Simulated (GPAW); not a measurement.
**CaO (P6_3/mmc): G0W0 on several meshes in GPAW**

Aim: the GW shift of CaO (P6_3/mmc) against the k mesh.

Calculated with GPAW 26.7.0; LDA and many-body steps on it, plane waves.

## 1. The starting structure

It takes space group P6_3/mmc (No. 194, hexagonal). The conventional cell has a = 3.992 Å, b = 3.992 Å, c = 4.785 Å, α = 90.00°, β = 90.00°, γ = 120.00°. Nearest to Ca lie 5 O at 2.30 to 2.39 Å. Nearest to O lie 5 Ca at 2.30 to 2.39 Å. Farther neighbours and most contacts between anions are not listed.

Structure file:

```cif
data_structure
_symmetry_space_group_name_H-M 'P 1'
_symmetry_Int_Tables_number 1
_cell_length_a 3.9920
_cell_length_b 3.9920
_cell_length_c 4.7848
_cell_angle_alpha 90.000
_cell_angle_beta 90.000
_cell_angle_gamma 120.000
_cell_volume 66.03
loop_
_atom_site_label
_atom_site_type_symbol
_atom_site_fract_x
_atom_site_fract_y
_atom_site_fract_z
_atom_site_occupancy
Ca1 Ca 0.33333 0.66667 0.75000 1
Ca2 Ca 0.66667 0.33333 0.25000 1
O3 O 0.33333 0.66667 0.25000 1
O4 O 0.66667 0.33333 0.75000 1
```

The cell and positions are those that the Materials Project relaxed with its own functionals (PBE, PBE+U or r2SCAN), kept fixed. This is not the form that CaO usually takes at ambient conditions.

## 2. Empty states on the mesh, 3×3×4 mesh, 232 bands

This step: GPAW 26.7.0; DFT, LDA, plane waves, PAW.

The sums over transitions need many empty states on a uniform mesh; this step solves for them.

run.py reads:

```python
import json
import numpy as np
from gpaw.mpi import world
from gpaw import GPAW

calc = GPAW('gs.gpw').fixed_density(kpts={'size': (3, 3, 4), 'gamma': True},
    parallel={'domain': 1, 'band': 1},
    txt='nscf.txt')
calc.diagonalize_full_hamiltonian(nbands=232)
calc.write('full.gpw', mode='all')
res = {}
kpts = calc.get_ibz_k_points()
res['kpts'] = kpts
res['eigenvalues'] = [calc.get_eigenvalues(kpt=k) for k in range(len(kpts))]
res['n_electrons'] = calc.get_number_of_electrons()

if world.rank == 0:
    with open('result.json', 'w') as f:
        json.dump(res, f, default=lambda x: x.tolist())
```

Command:

```
$ mpirun -n 4 gpaw python run.py
```

Numbers of over 12 decimals in the logs are rounded to 6 here.

Log:

```text
Diagonalizing LCAO Hamiltonian
Converting LCAO to pw mode
convergence criteria:
- Maximum integral of absolute [eigenst]ate change: 4e-08 eV^2 / valence electron
maximum number of iterations: 100

SCF iterations
|iter     |     time |      energy | eigst |  dens |
|iter:   1|  |             | +2.11 |       |
|iter:   2|  |             | +0.76 |       |
|iter:   3|  |             | +0.01 |       |
[...]
|iter:  48|  |             | -6.69 |       |
|iter:  49|  |             | -6.75 |       |
[... further lines of this kind ...]
|iter:  58|  |             | -7.45c|       |
SCF steps: 58
  __  _  _
 | _ |_)|_||  |
 |__||  | ||/\| - 26.7.0

Input parameters:
  mode=PW(ecut=600.0),
  convergence={'density': 1e-06, 'bands': -3},
  gpts=array([24, 24, 28]),
  kpts=MonkhorstPack(size=(3, 3, 4), gamma=True),
  maxiter=100,
  nbands=24,
  occupations=Occupations(name='fermi-dirac', width=0.001, fixmagmom=False),
  parallel={'domain': 1, 'band': 1},
  xc=XC(name='LDA')
Matrix size: 2197x2197
# Writing to full.gpw (mode='all')
  [... matrices ...]

timing:  # [seconds]
  Total: 34.556  # ━━━━━━━━━━━━━━━━━━━━━━━━━━━━━━━━━━━━━━━━━━━━━━━━━━━━━━━━━━
```

Elapsed: 51 s, on 4 MPI ranks of Arm Neoverse V1, shared host; peak memory 2.2 GiB; 3.4 min of CPU time.

Numbers from this step:

```
gap                                                           : 3.001 eV
k of the valence top                                          : 0, 0, 0
k of the conduction bottom                                    : 0, 0, 0
least direct gap                                              : 3.001 eV
k points computed                                             : 10
lowest point of the top converged band, above the valence top : 118.1721 eV
```

On this mesh the gap is 3.001 eV.

## 3. 3×3×4

G0W0 replaces the xc potential by the self-energy, built once from these orbitals. Only a window of levels is corrected, while the sums run over the empty bands that the input names.

This step: G0W0 on LDA, plane waves, PAW.

run.py reads:

```python
import json
import numpy as np
from gpaw.mpi import world
from gpaw.response.g0w0 import G0W0

gw = G0W0('full.gpw',
    filename='gw',
    kpts=[0],
    bands=(14, 18),
    ecut=78,
    nbands=103,
    integrate_gamma='WS',
    ppa=True)
gw.calculate()
res = {mode: {k: v for k, v in r.items() if k != 'sigma_eskwn'}
       for mode, r in gw.all_results.items()}

if world.rank == 0:
    with open('result.json', 'w') as f:
        json.dump(res, f, default=lambda x: x.tolist())
```

Command:

```
$ mpirun -n 4 gpaw python run.py
```

Log:

```text
Using integrator: PointIntegrator
FrequencyGridDescriptor(from 0.000+0.000j to 0.000+27.211j eV, 2 points)
Nonperiodic BCs:  [False False False]
Using integrator: PointIntegrator
FrequencyGridDescriptor(from 0.000+0.000j to 0.000+27.211j eV, 2 points)
Nonperiodic BCs:  [False False False]
  ___  _ _ _
 |   || | | |
 | | || | | |
 |__ ||_____|
 |___|

BZ k-points: Symmetries present (total): 12

  [... matrices ...]
36 k-points: 3 x 3 x 4 Monkhorst-Pack grid + [0.000000,0.000000,1/8]
10 k-points in the irreducible part of the Brillouin zone
       k-points in crystal coordinates                weights
   0:     0.00000000    0.00000000    0.00000000          1/36
   1:     0.00000000    0.00000000    0.25000000          2/36
   2:     0.00000000    0.00000000    0.50000000          1/36
   3:     0.33333333    0.00000000   -0.25000000          6/36
   4:     0.33333333    0.00000000    0.00000000          6/36
   5:     0.33333333    0.00000000    0.25000000          6/36
   6:     0.33333333    0.00000000    0.50000000          6/36
   7:     0.33333333    0.33333333    0.00000000          2/36
   8:     0.33333333    0.33333333    0.25000000          4/36
   9:     0.33333333    0.33333333    0.50000000          2/36

Distributing spins, k-points and bands (1 x 1 x 4) over 4 processes
Number of blocks: 1

Quasi particle states:
k-points (IBZ indices): [0]
Band range: (14, 18)
  [... matrices ...]
Computational parameters:
Plane wave cut-off: 78 eV
Number of bands: 103
Coulomb cutoff: None
Broadening: 0.1 eV

fxc modes: GW
Kernel: RPA
Using Godby-Needs plasmon-pole approximation:
  Fitting energy: i*E0, E0 = 1.000 Hartree
Summing all q:

Calculating screened Coulomb potential
No Coulomb truncation
FrequencyGridDescriptor(from 0.000+0.000j to 0.000+27.211j eV, 2 points)
Removing empty qpoint cache files...

Calculating chi0 body with:
    Ground state adapter containing:
    Number of spins: 1
    Number of kpoints: 36
    Number of irreducible kpoints: 10
    Number of completely occupied states: 16
    Number of partially occupied states: 16
    Occupied states memory: 3.9375 M / cpu

    Linear response parametrization:
    q_c: [0.0, 0.0, 0.0]
    Number of frequency points: 2
    Planewave cutoff: 78.0
    Number of bands: 103
    Number of planewaves: 109
    Broadening (eta): 1e-06
    comm.size: 4
    kncomm.size: 4
    blockcomm.size: 1

    Memory estimate of potentially large arrays:
        chi0_wGG: 0.362579 M / cpu
Integrating chi0 body.

Symmetries of q_c:
    Direct symmetries (Uq -> q): 12
    Indirect symmetries (TUq -> q): 0
In total 12 allowed symmetries.

  [... matrices ...]
10 groups of equivalent kpoints. 72.222222% reduction.

Integral kind: response function
Integrating chi0 head and wings.

Symmetries of q_c:
    Direct symmetries (Uq -> q): 12
    Indirect symmetries (TUq -> q): 0
In total 12 allowed symmetries.

  [... matrices ...]
10 groups of equivalent kpoints. 72.222222% reduction.

Integral kind: response function wings

Calculating chi0 body with:
    Ground state adapter containing:
    Number of spins: 1
    Number of kpoints: 36
    Number of irreducible kpoints: 10
    Number of completely occupied states: 16
    Number of partially occupied states: 16
    Occupied states memory: 3.9375 M / cpu

[... the further q-points ...]

Results:
f:      Occupation numbers
eps:     KS-eigenvalues [eV]
vxc:     KS vxc [eV]
exx:     Exact exchange [eV]
sigma:   Self-energies [eV]
dsigma:  Self-energy derivatives
Z:       Renormalization factors
qp:      QP-energies [eV]

k-point 0 (0): (0.000, 0.000, 0.000)                GW
band       f     eps     vxc     exx   sigma  dsigma       Z      qp
                                                                   GW
  14   1.000   1.871 -19.059 -24.428   4.301  -0.282   0.780   1.038
  15   1.000   2.983 -20.440 -25.488   4.349  -0.277   0.783   2.435
  16   0.000   5.983  -9.544  -5.246  -3.333  -0.170   0.855   6.809
  17   0.000   9.013 -15.196  -7.623  -4.259  -0.195   0.837  11.786
```

Run time: 30 s. Hardware: 4 MPI ranks; peak memory 1.1 GiB.

This step gave:

* G0W0 gap on the points computed: 4.374 eV
* least direct G0W0 gap on the computed points: 4.374 eV
* Z at the valence top: 0.7834
* Z at the conduction bottom: 0.8547
* starting gap on the mesh: 3.001 eV
* k of the valence top: 0, 0, 0
* k of the conduction bottom: 0, 0, 0

The gap on the mesh goes from 3.00 eV to 4.37 eV, a correction of +1.37 eV.

## 4. Empty states on the mesh, 3×3×2 mesh, 113 bands

This step: DFT, LDA, plane waves, PAW.

run.py reads:

```python
import json
import numpy as np
from gpaw.mpi import world
from gpaw import GPAW

calc = GPAW('gs.gpw').fixed_density(kpts={'size': (3, 3, 2), 'gamma': True},
    nbands=131,
    convergence={'bands': 113},
    txt='nscf.txt')
calc.write('full.gpw', mode='all')
res = {}
kpts = calc.get_ibz_k_points()
res['kpts'] = kpts
res['eigenvalues'] = [calc.get_eigenvalues(kpt=k) for k in range(len(kpts))]
res['n_electrons'] = calc.get_number_of_electrons()

if world.rank == 0:
    with open('result.json', 'w') as f:
        json.dump(res, f, default=lambda x: x.tolist())
```

Command:

```
$ mpirun -n 4 gpaw python run.py
```

Log:

```text
Diagonalizing LCAO Hamiltonian
Converting LCAO to pw mode
convergence criteria:
- Maximum integral of absolute [eigenst]ate change: 4e-08 eV^2 / valence electron
maximum number of iterations: 100

SCF iterations
|iter     |     time |      energy | eigst |  dens |
|iter:   1|  |             | +4.17 |       |
|iter:   2|  |             | +2.89 |       |
|iter:   3|  |             | +1.74 |       |
[...]
|iter:  10|  |             | -5.98 |       |
|iter:  11|  |             | -6.87 |       |
|iter:  12|  |             | -7.42c|       |
SCF steps: 12
  __  _  _
 | _ |_)|_||  |
 |__||  | ||/\| - 26.7.0

Input parameters:
  mode=PW(ecut=600.0),
  convergence={'bands': 113},
  gpts=array([24, 24, 28]),
  kpts=MonkhorstPack(size=(3, 3, 2), gamma=True),
  maxiter=100,
  nbands=131,
  occupations=Occupations(name='fermi-dirac', width=0.001, fixmagmom=False),
  parallel={},
  xc=XC(name='LDA')
# Writing to full.gpw (mode='all')
  [... matrices ...]

timing:  # [seconds]
  Total: 0.053  # ━━━━━━━━━━━━━━━━━━━━━━━━━━━━━━━━━━━━━━━━━━━━━━━━━━━━━━━━━━━
```

It took 17 s on 4 MPI ranks; peak memory 0.69 GiB.

Numbers from this step:

```
gap                                                           : 3.001 eV
k of the valence top                                          : 0, 0, 0
k of the conduction bottom                                    : 0, 0, 0
least direct gap                                              : 3.001 eV
k points computed                                             : 6
lowest point of the top converged band, above the valence top : 67.4182 eV
```

On this mesh the gap is 3.001 eV.

## 5. 3×3×2

This step: G0W0 on LDA, plane waves, PAW.

run.py reads:

```python
import json
import numpy as np
from gpaw.mpi import world
from gpaw.response.g0w0 import G0W0

gw = G0W0('full.gpw',
    filename='gw',
    kpts=[0],
    bands=(14, 18),
    ecut=78,
    nbands=103,
    integrate_gamma='WS',
    ppa=True)
gw.calculate()
res = {mode: {k: v for k, v in r.items() if k != 'sigma_eskwn'}
       for mode, r in gw.all_results.items()}

if world.rank == 0:
    with open('result.json', 'w') as f:
        json.dump(res, f, default=lambda x: x.tolist())
```

Command:

```
$ mpirun -n 4 gpaw python run.py
```

Log:

```text
Using integrator: PointIntegrator
FrequencyGridDescriptor(from 0.000+0.000j to 0.000+27.211j eV, 2 points)
Nonperiodic BCs:  [False False False]
Using integrator: PointIntegrator
FrequencyGridDescriptor(from 0.000+0.000j to 0.000+27.211j eV, 2 points)
Nonperiodic BCs:  [False False False]
  ___  _ _ _
 |   || | | |
 | | || | | |
 |__ ||_____|
 |___|

BZ k-points: Symmetries present (total): 12

  [... matrices ...]
18 k-points: 3 x 3 x 2 Monkhorst-Pack grid + [0.000000,0.000000,1/4]
6 k-points in the irreducible part of the Brillouin zone
       k-points in crystal coordinates                weights
   0:     0.00000000    0.00000000    0.00000000          1/18
   1:     0.00000000    0.00000000    0.50000000          1/18
   2:     0.33333333    0.00000000    0.00000000          6/18
   3:     0.33333333    0.00000000    0.50000000          6/18
   4:     0.33333333    0.33333333    0.00000000          2/18
   5:     0.33333333    0.33333333    0.50000000          2/18

Distributing spins, k-points and bands (1 x 1 x 4) over 4 processes
Number of blocks: 1

Quasi particle states:
k-points (IBZ indices): [0]
Band range: (14, 18)
  [... matrices ...]
Computational parameters:
Plane wave cut-off: 78 eV
Number of bands: 103
Coulomb cutoff: None
Broadening: 0.1 eV

fxc modes: GW
Kernel: RPA
Using Godby-Needs plasmon-pole approximation:
  Fitting energy: i*E0, E0 = 1.000 Hartree
Summing all q:

Calculating screened Coulomb potential
No Coulomb truncation
FrequencyGridDescriptor(from 0.000+0.000j to 0.000+27.211j eV, 2 points)
Removing empty qpoint cache files...

Calculating chi0 body with:
    Ground state adapter containing:
    Number of spins: 1
    Number of kpoints: 18
    Number of irreducible kpoints: 6
    Number of completely occupied states: 16
    Number of partially occupied states: 16
    Occupied states memory: 3.9375 M / cpu

    Linear response parametrization:
    q_c: [0.0, 0.0, 0.0]
    Number of frequency points: 2
    Planewave cutoff: 78.0
    Number of bands: 103
    Number of planewaves: 109
    Broadening (eta): 1e-06
    comm.size: 4
    kncomm.size: 4
    blockcomm.size: 1

    Memory estimate of potentially large arrays:
        chi0_wGG: 0.362579 M / cpu
Integrating chi0 body.

Symmetries of q_c:
    Direct symmetries (Uq -> q): 12
    Indirect symmetries (TUq -> q): 0
In total 12 allowed symmetries.

  [... matrices ...]
6 groups of equivalent kpoints. 66.666667% reduction.

Integral kind: response function
Integrating chi0 head and wings.

Symmetries of q_c:
    Direct symmetries (Uq -> q): 12
    Indirect symmetries (TUq -> q): 0
In total 12 allowed symmetries.

  [... matrices ...]
6 groups of equivalent kpoints. 66.666667% reduction.

Integral kind: response function wings

Calculating chi0 body with:
    Ground state adapter containing:
    Number of spins: 1
    Number of kpoints: 18
    Number of irreducible kpoints: 6
    Number of completely occupied states: 16
    Number of partially occupied states: 16
    Occupied states memory: 3.9375 M / cpu

[... the further q-points ...]

Results:
f:      Occupation numbers
eps:     KS-eigenvalues [eV]
vxc:     KS vxc [eV]
exx:     Exact exchange [eV]
sigma:   Self-energies [eV]
dsigma:  Self-energy derivatives
Z:       Renormalization factors
qp:      QP-energies [eV]

k-point 0 (0): (0.000, 0.000, 0.000)                GW
band       f     eps     vxc     exx   sigma  dsigma       Z      qp
                                                                   GW
  14   1.000   1.871 -19.059 -24.500   4.358  -0.284   0.779   1.028
  15   1.000   2.983 -20.440 -25.623   4.450  -0.279   0.782   2.410
  16   0.000   5.983  -9.544  -5.209  -3.379  -0.172   0.853   6.799
  17   0.000   9.013 -15.196  -7.613  -4.273  -0.199   0.834  11.774
```

Elapsed: 13 s, on 4 MPI ranks; peak memory 1.1 GiB; 53 s of CPU time.

This step gave:

```yaml
g0w0_gap_on_the_points_computed: 4.389 eV
least_direct_g0w0_gap_on_the_computed_points: 4.389 eV
z_at_the_valence_top: 0.7816
z_at_the_conduction_bottom: 0.8533
starting_gap_on_the_mesh: 3.001 eV
k_of_the_valence_top: 0, 0, 0
k_of_the_conduction_bottom: 0, 0, 0
```

Against G0W0 in GPAW (3×3×4 mesh, 103 bands, screening to 78 eV, Godby-Needs plasmon pole), the gap moves by +0.015 eV.

## 6. The runs together

Times are wall times on 4 MPI ranks of Arm Neoverse V1, shared host, good to a factor of about two.

| run | mesh | bands | screening cutoff (eV) | DFT gap (eV) | gap on the mesh (eV) | direct (eV) | time |
| --- | --- | --- | --- | --- | --- | --- | --- |
| 3×3×4 | 3×3×4 | 103 | 78 | 3.001 | 4.374 | 4.374 | 30 s |
| 3×3×2 | 3×3×2 | 103 | 78 | 3.001 | 4.389 | 4.389 | 13 s |

## 7. Outcome

```yaml
3x3x4: 4.374 eV
3x3x2: 4.389 eV
known_limits: not at the basis limit; coarse k mesh
```

What this shows: 3×3×2: +0.015 eV against 3×3×4. Bands and cutoff are finite, so the gap is not at the basis limit. The miss can reach some tenths of an eV and take either sign; the mesh is an error of its own. These stock PAW sets were not made for GW. In the G0W0 runs levels were corrected at 1 k point alone, so a gap called «on the mesh» is the least over those, and an edge elsewhere would be missed. The 3×3×4 mesh is coarse for this cell, which bears on the long-range parts of exchange and screening.

[Paths, hosts, dates, memory and timing lines, banners, echoed tables and standing remarks are left out of the program output.]

[Logs are printed without paths, hosts, clocks, repeated set-up lines and the standing remarks that a program may print on its own settings, such as how far it seeks lower states.]

[Runs of the session that timed out or met a known fault of the program may be left out.]

[Hosts, paths, dates, database ids (printed as entryN), source tags and the programs' standing remarks are cut or masked in the printed files.]
